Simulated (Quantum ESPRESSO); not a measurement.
# CaF2 (Fm-3m): phonons against volume, part 5 of 8

Aim: how the vibrations of CaF2 shift with volume, and the expansion that follows.

Experimental results on record:
- heat capacity C_P per formula unit 68.7 J/mol/K near room temperature (given in “High-Throughput Prediction of Finite-Temperature Properties using the Quasi-Harmonic Approximation”, 2016, arXiv:1603.06924)

Quantum ESPRESSO 7.5; DFT PBE+D3(BJ), scalar-relativistic, plane waves, GBRV ultrasoft pseudopotentials.

So far. Step 3 (Finding the static equilibrium): After the last step pw.x solved the final cell once more on a basis chosen for it, which moves the energy without moving the atoms. Step 4 (Ground state at this cell): On a basis chosen for the relaxed cell the pressure is 0.001 GPa, small enough for phonons.

### Step 6. Born charges and dielectric tensor (continued)

Born charge (rows field, columns displacement), before the sum rule (e), principal values of the symmetric part by kind of site:

```csv
atom,atoms with these values,low,middle,high,mean
Ca1,1,2.37,2.37,2.37,2.37
F2,2,-1.18,-1.18,-1.18,-1.18
```

In full for Ca1:

```
2.37 0.00 0.00
0.00 2.37 0.00
0.00 0.00 2.37
```

The Born charges sum to zero within 0.0015 e; the rest is removed before use. Acoustic frequencies in this log differ from zero by the error of the sum rule, which ph.x does not impose.

### Step 7. A displaced supercell

One atom (for the harmonic constants) or a pair of atoms (for the cubic ones) is moved by a few hundredths of an ångström; the forces on all atoms give a column of force constants. The threshold is tight because the forces are small.

System of this step: CaF2. Symmetry: Imm2, No. 44, orthorhombic system. The conventional cell has a = 7.732 Å, b = 10.935 Å, c = 7.732 Å, α = 90.00°, β = 90.00°, γ = 90.00°. Ca has 8 F at 2.35 to 2.38 Å nearest. Nearest to Ca lie 8 F at 2.37 Å. Ca has 8 F at 2.37 Å nearest. Nearest to F lie 4 Ca at 2.35 to 2.37 Å. Farther neighbours and most contacts between anions are not listed.

Input file disp-00001.in:

```
&control
   calculation = 'scf'
   prefix = 'x'
   outdir = './tmp'
   pseudo_dir = './pseudo'
   tprnfor = .true.
   disk_io = 'none'
/
&system
   ibrav = 0
   nat = 24
   ntyp = 2
   ecutwfc = 45.0
   ecutrho = 270.0
   occupations = 'fixed'
   nbnd = 98
   vdw_corr = 'grimme-d3'
   dftd3_version = 4
   dftd3_threebody = .false.
/
&electrons
   conv_thr = 1.0d-11
   mixing_beta = 0.7
   electron_maxstep = 100
/
ATOMIC_SPECIES
 Ca     40.0780  Ca.upf
 F      18.9984  F.upf
CELL_PARAMETERS angstrom
     0.000000000    5.467504532    5.467504532
     5.467504532    0.000000000    5.467504532
     5.467504532    5.467504532    0.000000000
ATOMIC_POSITIONS crystal
 Ca     0.002586580   0.000000000   0.000000000
 Ca     0.500000000   0.000000000   0.000000000
 Ca     0.000000000   0.500000000   0.000000000
 Ca     0.500000000   0.500000000   0.000000000
 Ca     0.000000000   0.000000000   0.500000000
 Ca     0.500000000   0.000000000   0.500000000
 Ca     0.000000000   0.500000000   0.500000000
 Ca     0.500000000   0.500000000   0.500000000
 F      0.125000000   0.125000000   0.125000000
 F      0.625000000   0.125000000   0.125000000
 F      0.125000000   0.625000000   0.125000000
 F      0.625000000   0.625000000   0.125000000
 F      0.125000000   0.125000000   0.625000000
 F      0.625000000   0.125000000   0.625000000
 F      0.125000000   0.625000000   0.625000000
 F      0.625000000   0.625000000   0.625000000
 F      0.375000000   0.375000000   0.375000000
 F      0.875000000   0.375000000   0.375000000
 F      0.375000000   0.875000000   0.375000000
 F      0.875000000   0.875000000   0.375000000
 F      0.375000000   0.375000000   0.875000000
 F      0.875000000   0.375000000   0.875000000
 F      0.375000000   0.875000000   0.875000000
 F      0.875000000   0.875000000   0.875000000
K_POINTS automatic
 3 3 3 0 0 0
```

On the command line:

```
OMP_NUM_THREADS=1 mpirun -n 4 pw.x -nk 4 -in disp-00001.in > disp-00001.out
```

The log of the run:

```text
[banner, memory and clock lines left out]
Program PWSCF v.7.5

     Message from routine setup:
     using ibrav=0 with symmetry is DISCOURAGED, use correct ibrav instead

     G-vector sticks info

     bravais-lattice index     =            0
     lattice parameter (alat)  =      14.6118  a.u.
     unit-cell volume          =    2205.9418 (a.u.)^3
     number of atoms/cell      =           24
     number of atomic types    =            2
     number of electrons       =       192.00
     number of Kohn-Sham states=           98
     kinetic-energy cutoff     =      45.0000  Ry
     charge density cutoff     =     270.0000  Ry
     scf convergence threshold =      1.0E-11
     mixing beta               =       0.7000
     number of iterations used =            8  plain     mixing
     Exchange-correlation=  SLA  PW   PBX  PBC
                           (   1   4   3   4   0   0   0)

     celldm(1)=  14.611776  celldm(2)=   0.000000  celldm(3)=   0.000000
     celldm(4)=   0.000000  celldm(5)=   0.000000  celldm(6)=   0.000000

     crystal axes: (cart. coord. in units of alat)
               a(1) = (   0.000000   0.707107   0.707107 )
               a(2) = (   0.707107   0.000000   0.707107 )
               a(3) = (   0.707107   0.707107   0.000000 )

     reciprocal axes: (cart. coord. in units 2 pi/alat)
               b(1) = ( -0.707107  0.707107  0.707107 )
               b(2) = (  0.707107 -0.707107  0.707107 )
               b(3) = (  0.707107  0.707107 -0.707107 )

     PseudoPot. # 1 for Ca read from file:
     ./pseudo/Ca.upf
     Pseudo is Ultrasoft + core correction, Zval = 10.0
     Using radial grid of  845 points,  6 beta functions with:
                l(1) =   0
                l(2) =   0
                l(3) =   1
                l(4) =   1
                l(5) =   2
                l(6) =   2
     Q(r) pseudized with  8 coefficients,  rinner =    1.500   1.500   1.500
                                                       1.500   1.500

     PseudoPot. # 2 for F  read from file:
     ./pseudo/F.upf
     Pseudo is Ultrasoft, Zval =  7.0
     Using radial grid of  799 points,  4 beta functions with:
                l(1) =   0
                l(2) =   0
                l(3) =   1
                l(4) =   1
     Q(r) pseudized with  8 coefficients,  rinner =    0.950   0.950   0.950

     atomic species   valence    mass     pseudopotential
     Ca               10.00    40.07800     Ca( 1.00)
     F                 7.00    18.99840     F ( 1.00)

      4 Sym. Ops. (no inversion) found

   Cartesian axes

     site n.     atom                  positions (alat units)
         1        Ca     tau(   1) = (   0.0000000   0.0018290   0.0018290  )
         2        Ca     tau(   2) = (   0.0000000   0.3535534   0.3535534  )
         3        Ca     tau(   3) = (   0.3535534   0.0000000   0.3535534  )
         4        Ca     tau(   4) = (   0.3535534   0.3535534   0.7071068  )
         5        Ca     tau(   5) = (   0.3535534   0.3535534   0.0000000  )
         6        Ca     tau(   6) = (   0.3535534   0.7071068   0.3535534  )
         7        Ca     tau(   7) = (   0.7071068   0.3535534   0.3535534  )
         8        Ca     tau(   8) = (   0.7071068   0.7071068   0.7071068  )
         9        F      tau(   9) = (   0.1767767   0.1767767   0.1767767  )
        10        F      tau(  10) = (   0.1767767   0.5303301   0.5303301  )
        11        F      tau(  11) = (   0.5303301   0.1767767   0.5303301  )
        12        F      tau(  12) = (   0.5303301   0.5303301   0.8838835  )
        13        F      tau(  13) = (   0.5303301   0.5303301   0.1767767  )
        14        F      tau(  14) = (   0.5303301   0.8838835   0.5303301  )
        15        F      tau(  15) = (   0.8838835   0.5303301   0.5303301  )
        16        F      tau(  16) = (   0.8838835   0.8838835   0.8838835  )
        17        F      tau(  17) = (   0.5303301   0.5303301   0.5303301  )
        18        F      tau(  18) = (   0.5303301   0.8838835   0.8838835  )
        19        F      tau(  19) = (   0.8838835   0.5303301   0.8838835  )
        20        F      tau(  20) = (   0.8838835   0.8838835   1.2374369  )
        21        F      tau(  21) = (   0.8838835   0.8838835   0.5303301  )
        22        F      tau(  22) = (   0.8838835   1.2374369   0.8838835  )
        23        F      tau(  23) = (   1.2374369   0.8838835   0.8838835  )
        24        F      tau(  24) = (   1.2374369   1.2374369   1.2374369  )

     DFT-D3 Dispersion Correction (no 3-body):
       Reference C6 values for interpolation:

         atom   Coordination number   C6
         F          0.000            19.38
         F          0.998            14.27
         Ca         0.000          4705.37
         Ca         0.983          3050.38
         Ca         1.935           686.67

       Values used:

         atom   Coordination number  R0_AB[au]  C6      C8
         Ca        16.831            3.877    686.67 103151.01
         Ca        16.833            3.877    686.67 103151.01
         Ca        16.833            3.877    686.67 103151.01
         Ca        16.833            3.877    686.67 103151.01
         Ca        16.833            3.877    686.67 103151.01
         Ca        16.833            3.877    686.67 103151.01
         Ca        16.833            3.877    686.67 103151.01
         Ca        16.833            3.877    686.67 103151.01
         F          3.966            2.173     14.27    244.15
         F          3.959            2.173     14.27    244.15
         F          3.963            2.173     14.27    244.15
         F          3.963            2.173     14.27    244.15
         F          3.963            2.173     14.27    244.15
         F          3.963            2.173     14.27    244.15
         F          3.963            2.173     14.27    244.15
         F          3.963            2.173     14.27    244.15
         F          3.963            2.173     14.27    244.15
         F          3.963            2.173     14.27    244.15
         F          3.963            2.173     14.27    244.15
         F          3.963            2.173     14.27    244.15
         F          3.963            2.173     14.27    244.15
         F          3.963            2.173     14.27    244.15
         F          3.966            2.173     14.27    244.15
         F          3.959            2.173     14.27    244.15

         Molecular C6 ( Ry / a.u.^6 ) =     67774.71

     number of k points=     8
                       cart. coord. in units 2pi/alat
        k(    1) = (   0.0000000   0.0000000   0.0000000), wk =   0.0740741
[...]
estimated scf accuracy    <       0.01537413 Ry

     iteration #  4     ecut=    45.00 Ry     beta= 0.70
     Davidson diagonalization with overlap
     ethr =  8.01E-06,  avg # of iterations =  5.8

     total energy              =   -1381.94978408 Ry
     estimated scf accuracy    <       0.02357577 Ry

     iteration #  5     ecut=    45.00 Ry     beta= 0.70
     Davidson diagonalization with overlap
     ethr =  8.01E-06,  avg # of iterations =  2.0

     total energy              =   -1381.94959715 Ry
     estimated scf accuracy    <       0.00454989 Ry

     iteration #  6     ecut=    45.00 Ry     beta= 0.70
     Davidson diagonalization with overlap
     ethr =  2.37E-06,  avg # of iterations =  4.2

     total energy              =   -1381.95033921 Ry
     estimated scf accuracy    <       0.00015396 Ry

     iteration #  7     ecut=    45.00 Ry     beta= 0.70
     Davidson diagonalization with overlap
     ethr =  8.02E-08,  avg # of iterations =  4.0

     total energy              =   -1381.95039146 Ry
     estimated scf accuracy    <       0.00000641 Ry

     iteration #  8     ecut=    45.00 Ry     beta= 0.70
     Davidson diagonalization with overlap
     ethr =  3.34E-09,  avg # of iterations =  3.6

     total energy              =   -1381.95039572 Ry
     estimated scf accuracy    <       0.00001153 Ry

     iteration #  9     ecut=    45.00 Ry     beta= 0.70
     Davidson diagonalization with overlap
     ethr =  3.34E-09,  avg # of iterations =  2.0

     total energy              =   -1381.95039586 Ry
     estimated scf accuracy    <       0.00000204 Ry

     iteration # 10     ecut=    45.00 Ry     beta= 0.70
     Davidson diagonalization with overlap
     ethr =  1.06E-09,  avg # of iterations =  2.0

     total energy              =   -1381.95039597 Ry
     estimated scf accuracy    <       0.00000024 Ry

     iteration # 11     ecut=    45.00 Ry     beta= 0.70
     Davidson diagonalization with overlap
     ethr =  1.23E-10,  avg # of iterations =  3.0

     total energy              =   -1381.95039604 Ry
     estimated scf accuracy    <          1.1E-10 Ry

     iteration # 12     ecut=    45.00 Ry     beta= 0.70
     Davidson diagonalization with overlap
     ethr =  1.00E-13,  avg # of iterations =  5.9

     total energy              =   -1381.95039604 Ry
     estimated scf accuracy    <          1.8E-09 Ry

     iteration # 13     ecut=    45.00 Ry     beta= 0.70
     Davidson diagonalization with overlap
     ethr =  1.00E-13,  avg # of iterations =  3.1

     total energy              =   -1381.95039604 Ry
     estimated scf accuracy    <          1.0E-10 Ry

     iteration # 14     ecut=    45.00 Ry     beta= 0.70
     Davidson diagonalization with overlap
     ethr =  1.00E-13,  avg # of iterations =  2.0

     End of self-consistent calculation

          k = 0.0000 0.0000 0.0000 ( 11191 PWs)   bands (ev):

   -32.7195 -32.6869 -32.6869 -32.6869 -32.6867 -32.6762 -32.6762 -32.6760
   -16.9135 -16.9124 -16.9115 -16.7087 -16.7073 -16.7053 -16.7053 -16.5782
   -16.2371 -16.2371 -16.2366 -16.2357 -16.1161 -16.1160 -16.1154 -15.8146
   -13.7551 -13.7551 -13.7551 -13.7550 -13.7550 -13.7550 -13.6942 -13.6941
   -13.6941 -13.6941 -13.6941 -13.6940 -13.6939 -13.6939 -13.6533 -13.6532
   -13.6532 -13.1622 -13.1622 -13.1621 -13.1620 -12.9907 -12.9906 -12.9906
     0.6506   0.6507   0.6508   1.2456   1.2457   1.2458   1.6957   1.6962
     1.6966   1.6966   1.6969   1.6974   1.8399   1.8406   1.8409   1.8411
     1.8412   1.8412   1.8416   1.8424   2.0565   2.0576   2.0581   2.0582
     2.1076   2.1077   2.1082   2.1089   2.5069   2.5071   2.5071   2.5071
     2.5072   2.5074   2.5074   2.5077   2.9793   2.9810   2.9810   2.9816
     2.9819   2.9819   3.0869   3.0872   3.0881   3.3414   3.3415   3.3421
    10.6133  11.4562

          k = 0.2357 0.2357-0.2357 ( 11261 PWs)   bands (ev):

   -32.7113 -32.6950 -32.6843 -32.6842 -32.6840 -32.6789 -32.6789 -32.6786
   -16.8203 -16.8181 -16.8169 -16.7154 -16.6904 -16.6895 -16.6889 -16.6393
   -16.3079 -16.3062 -16.3051 -16.2218 -16.2198 -16.2187 -16.0945 -15.8864
   -13.7400 -13.7399 -13.7399 -13.7095 -13.7094 -13.7094 -13.6840 -13.6840
[...]
11.2861  11.6617

          k = 0.4714 0.0000-0.0000 ( 11226 PWs)   bands (ev):

[...]
11.5007  11.6826

          k =-0.0000-0.4714 0.4714 ( 11250 PWs)   bands (ev):

[...]
11.8460  11.8918

          k = 0.2357 0.2357 0.2357 ( 11261 PWs)   bands (ev):

[...]
11.2860  11.6619

          k =-0.0000 0.4714 0.0000 ( 11226 PWs)   bands (ev):

[...]
11.5007  11.6828

          k =-0.4714-0.0000-0.4714 ( 11250 PWs)   bands (ev):

[...]
11.8466  11.8901

          k = 0.0000 0.4714 0.4714 ( 11250 PWs)   bands (ev):

[...]
-13.6508 -13.6507 -13.6283 -13.5494 -13.5492 -13.4396 -13.4233 -13.4062
   -13.4061 -13.3156 -13.3155 -13.2845 -13.2845 -13.2639 -13.2450 -13.2449
     1.0691   1.2590   1.2593   1.2891   1.2917   1.3226   1.3345   1.3384
     1.4087   1.4101   1.4869   1.4870   1.5004   1.5006   1.6153   1.6468
     1.8129   1.8136   1.8603   1.8763   1.8829   1.9542   2.1785   2.1835
     2.2171   2.2244   2.2965   2.3430   2.3443   2.5119   2.6145   2.6188
     2.6375   2.7335   2.7356   2.8082   2.9434   2.9449   2.9688   2.9713
     3.0085   3.0096   3.0593   3.0596   3.0856   3.0956   3.1216   3.1889
    11.8458  11.8884

     highest occupied, lowest unoccupied level (ev):     3.3421   10.6133

!    total energy              =   -1381.95039604 Ry
     estimated scf accuracy    <          8.1E-12 Ry

     The total energy is the sum of the following terms:
     one-electron contribution =    -547.73902326 Ry
     hartree contribution      =     372.41569651 Ry
     xc contribution           =    -246.90781043 Ry
     ewald contribution        =    -959.44396217 Ry
     DFT-D3 Dispersion         =      -0.27529669 Ry

     convergence has been achieved in  14 iterations

     Forces acting on atoms (cartesian axes, Ry/au):

     atom    1 type  1   force =     0.00000000   -0.00414379   -0.00414379
     atom    2 type  1   force =     0.00000000    0.00155056    0.00155056
     atom    3 type  1   force =     0.00084029   -0.00055229    0.00070965
     atom    4 type  1   force =    -0.00084029    0.00070965   -0.00055229
     atom    5 type  1   force =     0.00084029    0.00070965   -0.00055229
     atom    6 type  1   force =    -0.00084029   -0.00055229    0.00070965
     atom    7 type  1   force =    -0.00000000   -0.00013059   -0.00013059
     atom    8 type  1   force =    -0.00000000    0.00005752    0.00005752
     atom    9 type  2   force =     0.00014649    0.00047808    0.00047808
     atom   10 type  2   force =    -0.00007224    0.00039993    0.00039993
     atom   11 type  2   force =     0.00000051    0.00032754    0.00033247
     atom   12 type  2   force =     0.00000233   -0.00018234   -0.00017981
     atom   13 type  2   force =     0.00000051    0.00033247    0.00032754
     atom   14 type  2   force =     0.00000233   -0.00017981   -0.00018234
     atom   15 type  2   force =    -0.00018032    0.00000129    0.00000129
     atom   16 type  2   force =     0.00018173   -0.00000137   -0.00000137
     atom   17 type  2   force =     0.00018032    0.00000129    0.00000129
     atom   18 type  2   force =    -0.00018173   -0.00000137   -0.00000137
     atom   19 type  2   force =    -0.00000233   -0.00018234   -0.00017981
     atom   20 type  2   force =    -0.00000051    0.00032754    0.00033247
     atom   21 type  2   force =    -0.00000233   -0.00017981   -0.00018234
     atom   22 type  2   force =    -0.00000051    0.00033247    0.00032754
     atom   23 type  2   force =    -0.00014649    0.00047808    0.00047808
     atom   24 type  2   force =     0.00007224    0.00039993    0.00039993

     Total force =     0.006937     Total SCF correction =     0.000003
     Message from routine punch:
     Nothing written, as per user request (disk_io='none')
```

Elapsed: 96 s, on 4 MPI ranks of Arm Neoverse V2, shared host.

Numbers from this step:

```yaml
gap_on_the_k_mesh: 7.271 eV
```

Force by atom:

```csv
atom,x (eV/Å),y (eV/Å),z (eV/Å),size
Ca1,0.000,-0.107,-0.107,0.151
Ca2,0.000,0.040,0.040,0.056
Ca3,0.022,-0.014,0.018,0.032
Ca4,-0.022,0.018,-0.014,0.032
Ca5,0.022,0.018,-0.014,0.032
Ca6,-0.022,-0.014,0.018,0.032
Ca7,0.000,-0.003,-0.003,0.005
Ca8,0.000,0.001,0.001,0.002
F9,0.004,0.012,0.012,0.018
F10,-0.002,0.010,0.010,0.015
F11,0.000,0.008,0.009,0.012
F12,0.000,-0.005,-0.005,0.007
F13,0.000,0.009,0.008,0.012
F14,0.000,-0.005,-0.005,0.007
F15,-0.005,0.000,0.000,0.005
F16,0.005,0.000,0.000,0.005
F17,0.005,0.000,0.000,0.005
F18,-0.005,0.000,0.000,0.005
F19,0.000,-0.005,-0.005,0.007
F20,0.000,0.008,0.009,0.012
F21,0.000,-0.005,-0.005,0.007
F22,0.000,0.009,0.008,0.012
F23,-0.004,0.012,0.012,0.018
F24,0.002,0.010,0.010,0.015
```

At this level the gap is 7.27 eV on the k-mesh of the self-consistent run, which can miss the band edges.

### Step 8. A displaced supercell

One atom (for the harmonic constants) or a pair of atoms (for the cubic ones) is moved by a few hundredths of an ångström; the forces on all atoms give a column of force constants. The threshold is tight because the forces are small.

disp-00002.in, as its differences from disp-00001.in of step 7:

```diff
@@ -33,3 +33,3 @@
 ATOMIC_POSITIONS crystal
- Ca     0.002586580   0.000000000   0.000000000
+ Ca     0.000000000   0.000000000   0.000000000
  Ca     0.500000000   0.000000000   0.000000000
@@ -41,3 +41,3 @@
  Ca     0.500000000   0.500000000   0.500000000
- F      0.125000000   0.125000000   0.125000000
+ F      0.127586580   0.125000000   0.125000000
  F      0.625000000   0.125000000   0.125000000
```

On the command line:

```
OMP_NUM_THREADS=1 mpirun -n 4 pw.x -nk 4 -in disp-00002.in > disp-00002.out
```

The log of the run:

```text
[banner, memory and clock lines left out]
Program PWSCF v.7.5

     Message from routine setup:
     using ibrav=0 with symmetry is DISCOURAGED, use correct ibrav instead

     G-vector sticks info

     bravais-lattice index     =            0
     lattice parameter (alat)  =      14.6118  a.u.
     unit-cell volume          =    2205.9418 (a.u.)^3
     number of atoms/cell      =           24
     number of atomic types    =            2
     number of electrons       =       192.00
[...]
atom    1 type  1   force =     0.00006968    0.00040180    0.00040180
     atom    2 type  1   force =    -0.00014870    0.00047538    0.00047538
     atom    3 type  1   force =     0.00000126    0.00032846    0.00033138
[...]
atom   23 type  2   force =     0.00000616   -0.00019231   -0.00019231
     atom   24 type  2   force =    -0.00000529    0.00027476    0.00027476

     Total force =     0.004610     Total SCF correction =     0.000003
     Message from routine punch:
     Nothing written, as per user request (disk_io='none')
[key lines of the parts left out:]
!    total energy              =   -1381.95043081 Ry
convergence has been achieved in  14 iterations
```

Run time: 2.2 min. Hardware: 4 MPI ranks; 8.7 min of CPU time.

(Part 5 of 8 ends here.)

[Logs are printed without paths, hosts, clocks, repeated set-up lines and the standing remarks that a program may print on its own settings, such as how far it seeks lower states.]

[Hosts, paths, dates, database ids (printed as entryN), source tags and the programs' standing remarks are cut or masked in the printed files.]

[A step with changed settings may run another functional than the one named; its input shows which.]

[Of the runs on displaced cells, only some may be shown.]
